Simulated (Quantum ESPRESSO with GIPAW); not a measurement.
# Working through the 1H shielding tensor of Al(OH)3

A GIPAW calculation (PBEsol, plane-wave PAW, Quantum ESPRESSO with GIPAW in a patched development version; no macroscopic shape term) gives this shielding tensor, in ppm and Cartesian axes, for one H site of Al(OH)3 (atom 9; bound to O, H bond to O at 1.83 Å; site symmetry 1):

```
      6.882        0.103        1.338
      0.085        6.966       -3.485
      0.808       -3.388       32.389
```

The cell is the P-1 form of a database entry, atoms relaxed, static and at 0 K.

To turn shieldings into shifts, lines fitted to measured solids are used. 1H: δ = (29.71 − σ) / 1.204, zero at TMS, fitted to 11 measured values, from Ca(BH4)2, Ca(OH)2, CsH2PO4, LiBH4, LiH, MgH2, NaH, NaOH and NH4H2PO4, with a scatter of 0.61 ppm r.m.s., with σ taken with the shape term of a sphere (8.4 ppm here). Kinds of site that fitted badly were split off after the misses were seen, so the scatter is that of the points kept.

**Task.** Find the isotropic shielding, the principal values, span and skew, and the reduced anisotropy and asymmetry, and turn them into shifts.

1. The isotropic value is a third of the trace: (6.882 + 6.966 + 32.389) / 3 = 15.41 ppm.

2. Line positions depend to first order on the symmetric part alone, (σ + σᵀ)/2. The antisymmetric part, at most 0.27 ppm here, drops out. Less the isotropic value, the symmetric part is

```
     -8.530        0.094        1.073
      0.094       -8.446       -3.436
      1.073       -3.436       16.977
```

3. For this traceless matrix D, let p = tr(D²)/6 = 76.38 and q = det(D)/2 = 666.4. With φ = arccos(q / p^(3/2)) / 3 = 1.08°, the eigenvalues are 2√p cos(φ + 120°·m): 17.48, -8.45 and -9.02. So σ11 = 6.39, σ22 = 6.96 and σ33 = 32.89 ppm.

4. Span Ω = σ33 − σ11 = 26.50 ppm. Skew κ = 3(σ_iso − σ22)/Ω = 0.96.

5. In the Haeberlen order, zz is the value farthest from σ_iso (32.89), yy the nearest (6.96). The reduced anisotropy is σ_zz − σ_iso = 17.48 ppm and η = (σ_yy − σ_xx)/(σ_zz − σ_iso) = 0.03.

6. On the shift scale δ = (29.71 − σ − 8.42) / 1.204: δ_iso = 4.88 ppm, δ11 = 12.38, δ22 = 11.90, δ33 = -9.63 ppm. From the shielding alone, a static powder pattern of a rigid site has its edges at δ11 and δ33 and its peak at δ22; dipolar couplings among these abundant spins would blur it. The line's scatter, 0.61 ppm, is the least error to expect on δ_iso. The slope was fitted to isotropic values, so its use on principal values is an assumption. The sphere's term is a rough estimate taken as isotropic; its anisotropy can move the principal values by a few ppm, most in hexagonal and trigonal cells, where this build's susceptibility is unreliable.

Wall times in the study that this comes from, which may hold more runs than are used here (PBEsol, AlH3O3, 14 atoms, k-mesh 4×5×4, cutoff 55 Ry), all on 4 MPI ranks of Arm Neoverse V1, shared host:

| program | run | wall time |
| --- | --- | --- |
| Quantum ESPRESSO's pw.x | SCF | 2.4 min |
| Quantum ESPRESSO's gipaw.x | NMR shieldings | 15 min |

Each time is that of one step. Some steps read the files of earlier runs, which need not all be listed here.

[Banner, clock, file and message-heading lines were taken out of the pw.x and gipaw.x logs.]

[Logs are printed without paths, hosts, clocks, repeated set-up lines and the standing remarks that a program may print on its own settings, such as how far it seeks lower states.]

[Hosts, paths, dates, database ids (printed as entryN), source tags and the programs' standing remarks are cut or masked in the printed files.]

[This study's Quantum ESPRESSO runs used a patched development version (8.0dev).]
